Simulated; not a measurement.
Consider WO3 (Pm-3m).

It takes space group Pm-3m (No. 221, cubic). The conventional cell has a = 3.806 Å, b = 3.806 Å, c = 3.806 Å, α = 90.00°, β = 90.00°, γ = 90.00°. Nearest to W lie 6 O at 1.90 Å. Nearest to O lie 2 W at 1.90 Å. Farther neighbours and most contacts between anions are not listed.

```yaml
crystal:
  lattice:
    - [0.00000, -3.80620, 0.00000]
    - [0.00000, 0.00000, 3.80620]
    - [-3.80620, 0.00000, 0.00000]
  atoms:
    - { symbol: W, position: [0.00000, 0.00000, 0.00000] }
    - { symbol: O, position: [0.00000, 0.00000, 0.50000] }
    - { symbol: O, position: [0.00000, 0.50000, 0.00000] }
    - { symbol: O, position: [0.50000, 0.00000, 0.00000] }
```

The cell and positions are those that the Materials Project relaxed with its own functionals (PBE, PBE+U or r2SCAN), kept fixed. The program's search for lower electronic states was switched off, so nothing shows that the state found is the lowest. Spin-orbit coupling is left out unless a run names it. PAW set soft_2, made with PBE.

A constrained-RPA run (non-magnetic LDA; W t2g, bands c1 to c3, 4×4×4 mesh, medium accuracy) builds 3 functions on bands 4.9 eV wide, with 0.0 electrons in the window. The bare on-site interaction is 11.0 eV and the bare J 0.36 eV.

Question: What U and J survive the screening?

On the W t2g shell, U = 2.03 eV (18 % of the bare value), U′ = 1.45 eV, J = 0.26 eV.

The parent state is non-magnetic and the interaction static (zero frequency); U depends on the window and the orbitals, so it belongs to this model alone. Spin-orbit coupling, which is strong for atoms this heavy, is left out.

Run time: 11 s on 4 threads of Intel Xeon Platinum 8559C (Emerald Rapids), shared host (SCF and constrained RPA, LDA, WO3, 4 atoms, k-mesh 6×6×6, cutoff 420 eV, screening k-mesh 4×4×4).

[Paths, hosts, dates, memory and timing lines, banners, echoed tables and standing remarks are left out of the program output.]

[Logs are printed without paths, hosts, clocks, repeated set-up lines and the standing remarks that a program may print on its own settings, such as how far it seeks lower states.]

[Runs of the session that timed out or met a known fault of the program may be left out.]

[Hosts, paths, dates, database ids (printed as entryN), source tags and the programs' standing remarks are cut or masked in the printed files.]
